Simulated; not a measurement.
# Angle-resolved view of trilayer T-TiS2, part 2 of 2

How far below the vacuum do the levels of trilayer T-TiS2 lie, and where along the normal do they sit?

DFT, PBEsol, plane-wave PAW, default files, scalar-relativistic.

So far. Step 2 (The crystal that the slab is cut from): At this lattice the functional leaves a pressure of -3.5 GPa, which narrows the bands against the functional's own equilibrium. At the Fermi level the DOS is 0.21 states/eV a cell, and on the broadened curves Ti 3d holds 53 % of the total there.

The database entry behind the starting cell is an old determination (1949), so it need not match the best structure at ambient conditions.

### Step 3. Bands by layer (continued)

Peaks of A(k,E) at the labelled points: for each region the eleven nearest the zero at most, each over 6 % of that point's highest, and the highest may be left out; weight and spread sum the levels within three half widths or 0.3 eV, so near peaks share levels. Peaks of the spectral function, the first 40 of 76 rows:

```tsv
point	weight on	E (eV)	A (1/eV)	weight near the peak	rms spread of levels (eV)
K	total	-4.5	9.182	8	0.202
K	total	-4.2	8.195	7	0.21
K	total	-3.08	3.467	3	0.205
K	total	-2.62	8.415	6	0.153
K	total	-2.34	9.028	8	0.201
K	total	1.08	7.311	5	0.204
K	total	1.62	9.014	6	0.121
K	top	-4.18	2.389	1.595	0.174
K	top	-3.08	0.79	0.603	0.211
K	top	-2.62	1.883	1.399	0.143
K	top	-2.36	2.18	1.78	0.189
K	top	1.08	2.156	1.31	0.193
K	top	1.64	2.916	1.78	0.108
K	middle	-4.62	3.378	2.131	0.109
K	middle	-3.94	1.236	0.704	0.136
K	middle	-3.08	1.2	1.145	0.207
K	middle	-2.64	2.179	1.799	0.285
K	middle	-2.2	2.465	1.396	0.114
K	middle	1.08	2.419	1.988	0.212
K	middle	1.5	2.841	2.907	0.289
Γ	total	-5.5	2.305	1	0
Γ	total	-4.82	2.4	1	0
Γ	total	-3.96	2.525	1	0
Γ	total	-2.92	12.17	6	0.039
Γ	total	-2.18	2.802	1	0
Γ	total	-1.12	2.716	1	0
Γ	total	-0.04	12.47	7	0.103
Γ	total	0.42	14.24	8	0.166
Γ	total	1.04	3.625	2	0.169
Γ	total	1.42	3.837	3	0.216
Γ	top	-5.5	0.332	0.132	0
Γ	top	-4.82	0.717	0.311	0
Γ	top	-3.96	0.644	0.258	0
Γ	top	-2.9	3.059	1.446	0.024
Γ	top	-2.18	0.642	0.223	0
Γ	top	-1.12	0.712	0.275	0
Γ	top	-0.02	2.689	1.599	0.196
Γ	top	0.42	4.083	2.157	0.146
Γ	top	1.04	0.955	0.577	0.168
Γ	top	1.38	0.984	0.695	0.199
```

The DOS has structure finer than the step of the table below, so its rows give means over 1 eV, whole bins alone (the curve runs from -15.8 to 2.52 eV). Peaks (eV: height): total -12.0: 17.4, -4.7: 9.94, -2.9: 19.8, 1.5: 18.9; S 3p -4.7: 7.74, -3.9: 5.45, -2.9: 12.6, -1.8: 6.88; Ti 3d -2.9: 6.54, 0.6: 7.27, 1.5: 15.9; S 3s -12.0: 15.4; Ti 4s -13.2: 0.681, -4.9: 0.400, 0.6: 0.0917, 1.8: 0.311.

* holds the states left over by the projection beside any projected weight of its own. The DOS by E, zero at the Fermi level; means over each step; values in states/eV/cell:

```tsv
E (eV)	total	S 3p	Ti 3d	S 3s	Ti 4s	Ti 4p*
-15	0	0	0	0	0	0
-14	0.493	0.00744	0.00108	0.294	0.189	0.00126
-13	2.87	0.0893	0.0664	2.10	0.597	0.0175
-12	8.64	0.148	0.653	7.54	0.229	0.0585
-11	7.7e-4	0	5.9e-5	6.9e-4	2.3e-6	6.8e-6
-10	0	0	0	0	0	0
-9	0	0	0	0	0	0
-8	0	0	0	0	0	0
-7	0	0	0	0	0	0
-6	0.164	0.114	0.0279	0.00251	0.0175	0.00116
-5	5.75	4.31	0.944	0.105	0.322	0.0721
-4	6.06	4.46	1.07	0.204	0.227	0.107
-3	11.3	7.49	3.29	0.196	0.128	0.186
-2	7.59	5.82	1.39	0.191	0.0526	0.147
-1	4.52	3.69	0.686	0.0566	0.00901	0.0797
0	2.60	0.865	1.60	0.0410	0.0234	0.0641
1	7.90	1.43	6.23	0.0487	0.0414	0.149
2	8.13	1.33	6.59	0.0302	0.102	0.0800
```

Sums over each group's atoms; a table of it gives point samples, which can step over narrow peaks. DOS of the group against E, zero at the Fermi level; 7 of 12 lines; values in states/eV:

```tsv
E (eV)	other layers: S 3p	other layers: S 3s	layer 1: S 3p	layer 3: S 3p	middle: Ti 3d	layer 2: Ti 3d	other layers: Ti 3d
-14.5	0	1.9e-5	0	0	0	0	0
-14.0	0.00176	0.147	4.3e-4	3.9e-4	5.6e-5	8.3e-5	8.3e-5
-13.5	0.0252	0.666	0.00411	0.00592	0.00306	0.00185	0.00185
-13.0	0.0569	1.19	0.00889	0.0159	0.0176	0.0101	0.0101
-12.5	0.113	3.32	0.0174	0.0360	0.139	0.0800	0.0800
-12.0	0.150	8.56	0.0336	0.0380	0.337	0.419	0.419
-11.5	1.8e-4	0.0130	7.8e-5	4.8e-5	2.7e-4	8.4e-4	8.4e-4
-11.0	0	0	0	0	0	0	0
-10.5	0	0	0	0	0	0	0
-10.0	0	0	0	0	0	0	0
-9.5	0	0	0	0	0	0	0
-9.0	0	0	0	0	0	0	0
-8.5	0	0	0	0	0	0	0
-8.0	0	0	0	0	0	0	0
-7.5	0	0	0	0	0	0	0
-7.0	0	0	0	0	0	0	0
-6.5	0	0	0	0	0	0	0
-6.0	1.9e-4	0	6.7e-6	1.3e-5	4.3e-5	0	0
-5.5	0.886	0.0207	0.0839	0.190	0.148	0.0658	0.0658
-5.0	3.08	0.0715	0.278	0.960	0.398	0.292	0.292
-4.5	3.07	0.0894	0.561	0.821	0.325	0.288	0.288
-4.0	3.15	0.170	1.28	0.703	0.272	0.519	0.519
-3.5	2.70	0.146	0.815	0.491	0.429	0.368	0.368
-3.0	6.37	0.113	1.42	1.58	1.54	1.39	1.39
-2.5	3.74	0.154	0.962	0.896	0.716	0.699	0.699
-2.0	3.67	0.125	0.987	0.813	0.475	0.380	0.380
-1.5	3.97	0.0850	1.07	0.994	0.429	0.397	0.397
-1.0	2.30	0.0379	0.662	0.630	0.269	0.220	0.220
-0.5	0.937	0.0107	0.205	0.192	0.0907	0.0898	0.0898
0.0	0.480	0.0156	0.113	0.0892	0.266	0.265	0.265
0.5	0.809	0.0811	0.199	0.205	1.93	1.91	1.91
1.0	0.666	0.0131	0.178	0.165	1.39	1.45	1.45
1.5	1.68	0.0361	0.465	0.438	4.49	4.61	4.61
2.0	0.974	0.0230	0.237	0.193	2.00	1.84	1.84
```

This run's widths, added to any smearing of the DOS itself: Gaussian 0.35 eV, Lorentzian 0.2 eV plus 0.08 an eV of depth. Intensity against binding energy, zero at the Fermi level; values in % of the maximum within 13 eV:

```tsv
binding energy (eV)	21.2 eV	40.8 eV	400 eV	1486.7 eV	9251.7 eV
-1	1.80	1.44	2.00	1.08	0.458
0	9.16	7.14	9.33	4.28	1.09
1	42.1	26.0	42.4	19.3	4.10
2	66.5	48.3	67.9	31.6	8.23
3	92.6	90.5	92.8	40.0	9.78
4	53.4	40.7	55.8	27.4	9.19
5	39.7	27.0	41.5	20.7	6.94
6	7.20	5.44	8.22	4.77	2.32
7	2.29	2.23	3.49	2.78	2.00
8	1.21	1.75	2.99	3.11	2.71
9	0.769	2.03	3.77	4.69	4.44
10	0.535	3.47	6.79	9.29	9.12
11	-	10.1	20.0	28.5	28.4
12	-	33.6	68.0	98.0	97.9
13	-	16.9	37.6	54.9	55.5
14	-	5.76	13.2	19.3	19.7
15	-	2.25	4.94	7.10	7.16
```

Maxima picked by a test of local sharpness, so broad peaks and shoulders can be missing; peaks within 0.45 eV of a curve's cut are left out. Valence peaks, by row:

```tsv
photon energy (eV)	binding energy (eV)	height (% of the maximum within 13 eV)	main shell	its share (%)
21.2	2.8	100	S 3p	70.42
40.8	12.1	34.06	S 3s	71.29
40.8	2.8	100	Ti 3d	87.88
400	12.1	69.34	S 3s	93.37
400	2.8	100	S 3p	70.02
1487	12.1	100	S 3s	97.75
1487	2.8	42.82	S 3p	76.25
9252	12.1	100	S 3s	98.12
9252	2.75	10.36	S 3s	51.28
```

From the Fermi level. The planar mean, electrostatic potential by z:

```tsv
z (Å)	planar mean, electrostatic potential (eV)
0	5.85
1	5.85
2	5.85
3	5.85
4	5.85
5	5.85
6	5.75
7	3.39
8	-6.53
9	-8.18
10	-6.60
11	-4.89
12	4.13
13	-5.40
14	-6.70
15	-7.89
16	-6.47
17	3.44
18	-2.04
19	-6.72
20	-9.15
21	-6.74
22	0.531
23	5.64
24	5.84
25	5.85
26	5.85
27	5.85
28	5.85
29	5.85
```

Shapes are the site's partial DOS without matrix elements, which overweights lines from ligand s bands. The intensity by emission energy less the core level's binding energy, zero at the Fermi level; read off at these points; values in % of the unpolarised maximum:

```tsv
emission energy less the core level's binding energy (eV)	S K-beta	S K-beta, E along x	S K-beta, E along y	S K-beta, E along z	S L2,3	Ti L-alpha
-15.50	0.474	0.455	0.455	0.511	3.73	0.472
-15.00	0.552	0.525	0.525	0.608	5.42	0.618
-14.50	0.672	0.628	0.628	0.759	8.66	0.859
-14.00	0.865	0.793	0.793	1.01	15.5	1.30
-13.50	1.16	1.05	1.05	1.40	27.9	2.21
-13.00	1.54	1.36	1.36	1.89	48.0	4.19
-12.50	1.87	1.60	1.60	2.39	80.4	7.92
-12.00	1.89	1.58	1.58	2.51	98.2	10.2
-11.50	1.59	1.37	1.37	2.03	54.7	6.41
-11.00	1.37	1.26	1.26	1.60	23.1	3.11
-10.50	1.34	1.29	1.29	1.45	11.9	1.81
-10.00	1.44	1.41	1.41	1.48	7.14	1.27
-9.50	1.62	1.62	1.62	1.63	4.76	1.05
-9.00	1.90	1.92	1.92	1.87	3.41	0.969
-8.50	2.30	2.34	2.34	2.24	2.57	0.989
-8.00	2.89	2.94	2.94	2.79	2.02	1.10
-7.50	3.79	3.87	3.87	3.62	1.64	1.32
-7.00	5.26	5.38	5.38	5.00	1.38	1.74
-6.50	7.99	8.21	8.21	7.56	1.22	2.57
-6.00	14.1	14.5	14.5	13.2	1.19	4.72
-5.50	28.5	29.4	29.4	26.8	1.65	11.9
-5.00	50.3	51.3	51.3	48.3	2.73	24.3
-4.50	62.8	65.6	65.6	57.1	3.52	29.7
-4.00	67.3	71.3	71.3	59.4	4.90	35.0
-3.50	74.4	77.0	77.0	69.3	4.52	44.8
-3.00	95.8	99.3	99.3	88.8	4.27	89.0
-2.88	99.3	103	103	92.6	4.73	98.6
-2.78	99.8	103	103	94.3	5.06	99.0
-2.68	98.4	100	100	94.7	5.19	92.2
-2.50	93.1	93.3	93.3	92.8	5.18	72.7
-2.00	83.4	81.5	81.5	87.1	4.28	43.0
-1.50	76.6	73.0	73.0	83.8	3.08	34.6
-1.00	55.4	48.4	48.4	69.2	1.61	22.7
-0.50	31.8	27.3	27.3	40.7	0.758	12.0
0.00	16.1	13.2	13.2	21.0	0.472	6.86
0.50	7.76	6.87	6.87	9.29	0.291	2.08
1.00	4.87	4.50	4.50	5.55	0.254	1.32
```

Sums over each group's atoms; left-over states aren't shared out by site. Site centres, by row:

```tsv
group	element	shell	occupied states	centre of occupied part (eV)	centre up to the window's top (eV)
layer 1	S	3s	1.783	-11.54	-11.45
layer 1	S	3p	4.438	-2.851	-2.398
layer 2	Ti	4s	0.5902	-9.17	-8.283
layer 2	Ti	3d	2.744	-3.751	-0.5516
layer 3	S	3s	1.781	-11.68	-11.53
layer 3	S	3p	4.435	-3.102	-2.659
middle	Ti	4s	0.5915	-9.244	-8.296
middle	Ti	3d	2.758	-3.747	-0.5615
other layers	S	3s	7.124	-11.64	-11.5
other layers	S	3p	17.74	-3.039	-2.586
other layers	Ti	4s	0.5902	-9.17	-8.283
other layers	Ti	3d	2.744	-3.751	-0.5516
```

Recipe: projected DOS times atomic cross section and asymmetry factor (linear light, 10° from the polarisation), occupied states only, Fermi edge at 300 K, a Lorentzian width of 0.2 eV growing by 0.08 eV per eV of binding energy, and a resolution of 0.35 eV. Each atom is damped by exp[−depth/(λ cos θ)], θ = 0° from the normal, λ from the universal curve. Curves are cut 10 eV under the photon energy, above any shell that the free atom's threshold puts out of reach, or at the lower edge of the window: 10.9 eV at 21.2 eV, 15.8 eV at 40.8 eV, 15.8 eV at 400 eV, 15.8 eV at 1486.7 eV and 15.8 eV at 9251.7 eV. A star in tables and legends marks shells that hold the states left over by the projection (1.0 % of the filled ones), a stand-in for orbitals that the files don't project on. Matrix elements of the solid and inelastic losses aren't modelled, nor non-dipole terms, which matter above 3 keV.

Share of each shell in the spectrum's area (%), by photon energy:

```tsv
shell	21.2 eV	40.8 eV	400 eV	1486.7 eV	9251.7 eV
S 3s	0.0	18.9	34.0	64.7	89.9
S 3p	78.1	11.6	51.0	29.9	5.1
Ti 4s	0.2	0.9	1.1	2.5	4.8
Ti 3d	21.7	68.6	13.6	2.7	0.1
```

Cross sections used, in Mb an electron:

```tsv
shell	21.2 eV	40.8 eV	400 eV	1486.7 eV	9251.7 eV
S 3s	-	0.21	0.013	9.8e-4	1.0e-5
S 3p	1.1	0.14	0.0092	2.5e-4	5.0e-7
Ti 4s	0.081	0.061	0.0027	2.3e-4	3.3e-6
Ti 3d	2.5	2.0	0.0092	9.2e-5	4.2e-8
```

Regions along c: top from 19.2 to 25.3 Å, middle from 12.5 to 16.7 Å.

States with weight above 0.08 nearest the zero at K of the zone, within the window kept, -5.6 to 1.7 eV (levels that the program groups as degenerate share a row):

```tsv
E (eV)	weight, total	weight, top	weight, middle
-2.65	2.00	0.37	0.75
-2.63	1.00	0.27	0.05
-2.37	2.00	0.65	0.15
-2.29	1.00	0.12	0.45
-2.15	2.00	0.38	0.74
1.05	1.00	0.15	0.66
1.08	1.00	0.44	0.00
1.09	1.00	0.30	0.34
1.49	2.00	0.42	0.99
1.63	2.00	0.83	0.12
```

States with weight above 0.08 nearest the zero at Γ of the zone, within the window kept, -5.6 to 1.7 eV (levels that the program groups as degenerate share a row):

```tsv
E (eV)	weight, total	weight, top	weight, middle
-1.12	1.00	0.28	0.12
-0.22	2.00	0.18	1.25
-0.08	1.00	0.20	0.35
-0.04	2.00	0.54	0.01
0.05	2.00	0.37	0.61
0.41	2.00	0.31	1.30
0.43	2.00	0.89	0.01
0.44	2.00	0.58	0.68
1.05	1.00	0.26	0.32
1.39	1.00	0.31	0.07
```

States with weight above 0.08 nearest the zero at M of the zone, within the window kept, -5.6 to 1.7 eV (levels that the program groups as degenerate share a row):

```tsv
E (eV)	weight, total	weight, top	weight, middle
-1.75	1.00	0.16	0.53
-1.48	1.00	0.30	0.02
-1.31	1.00	0.17	0.40
-1.22	1.00	0.18	0.37
0.00	1.00	0.24	0.40
0.14	1.00	0.36	0.03
0.20	1.00	0.15	0.48
1.49	1.00	0.14	0.72
1.50	1.00	0.48	0.00
1.50	1.00	0.35	0.28
```

The largest force component on a free atom is 0.113 eV/Å, so the geometry isn't quite at rest for these settings. At the Fermi level the DOS is 1.37 states/eV a cell, and on the broadened curves S 3p holds 48 % of the total there.

### Step 4. Summary of results

```yaml
work_function: 5.85 eV
ti_3d_centre_of_the_filled_part_above_minus_10_ev_from_the_plotted_curve_middle: -2.96 eV
```

In words: The Fermi level of trilayer T-TiS2 lies 5.85 eV below the vacuum. At 21.2 eV the valence spectrum has its highest listed peak within 10.5 eV at 2.8 eV (S 3p). At 1486.7 eV the valence spectrum has its highest listed peaks within 13 eV at 2.8 eV (S 3p) and 12.1 eV (S 3s). The shell named is the one with most of the intensity, cross sections included, not always the one with most states there. In the main run, from 1486.7 eV towards hard X-rays the S 3s share grows by 25 points, as its cross section falls more slowly with photon energy than those of the shells it gains on. The run has no spin polarisation and ends without a clear gap; magnetic or distorted states weren't searched for. The in-plane lattice is the parent's, not this functional's own. Small or evenly spaced maxima in the DOS and spectra can be ripples of the k-mesh.

What the underlying runs cost (PBEsol, TiS2, cutoff 420 eV), all on 4 threads of Arm Neoverse V1, shared host:

| run | atoms | k-mesh | dense mesh | wall time |
| --- | --- | --- | --- | --- |
| SCF, fields at the nuclei and DOS | 3 | 12×12×6 | 12×12×8 | 5.4 s |
| SCF, states at listed k-points, fields at the nuclei and DOS | 9 | 12×12×1 | – | 15 s |

[Logs are printed without paths, hosts, clocks, repeated set-up lines and the standing remarks that a program may print on its own settings, such as how far it seeks lower states.]

[Hosts, paths, dates, database ids (printed as entryN), source tags and the programs' standing remarks are cut or masked in the printed files.]

[Maps of the electrostatic potential energy from the program leave out the sawtooth potential of an applied field or a dipole correction, so their vacuum need not be flat; work functions include it.]
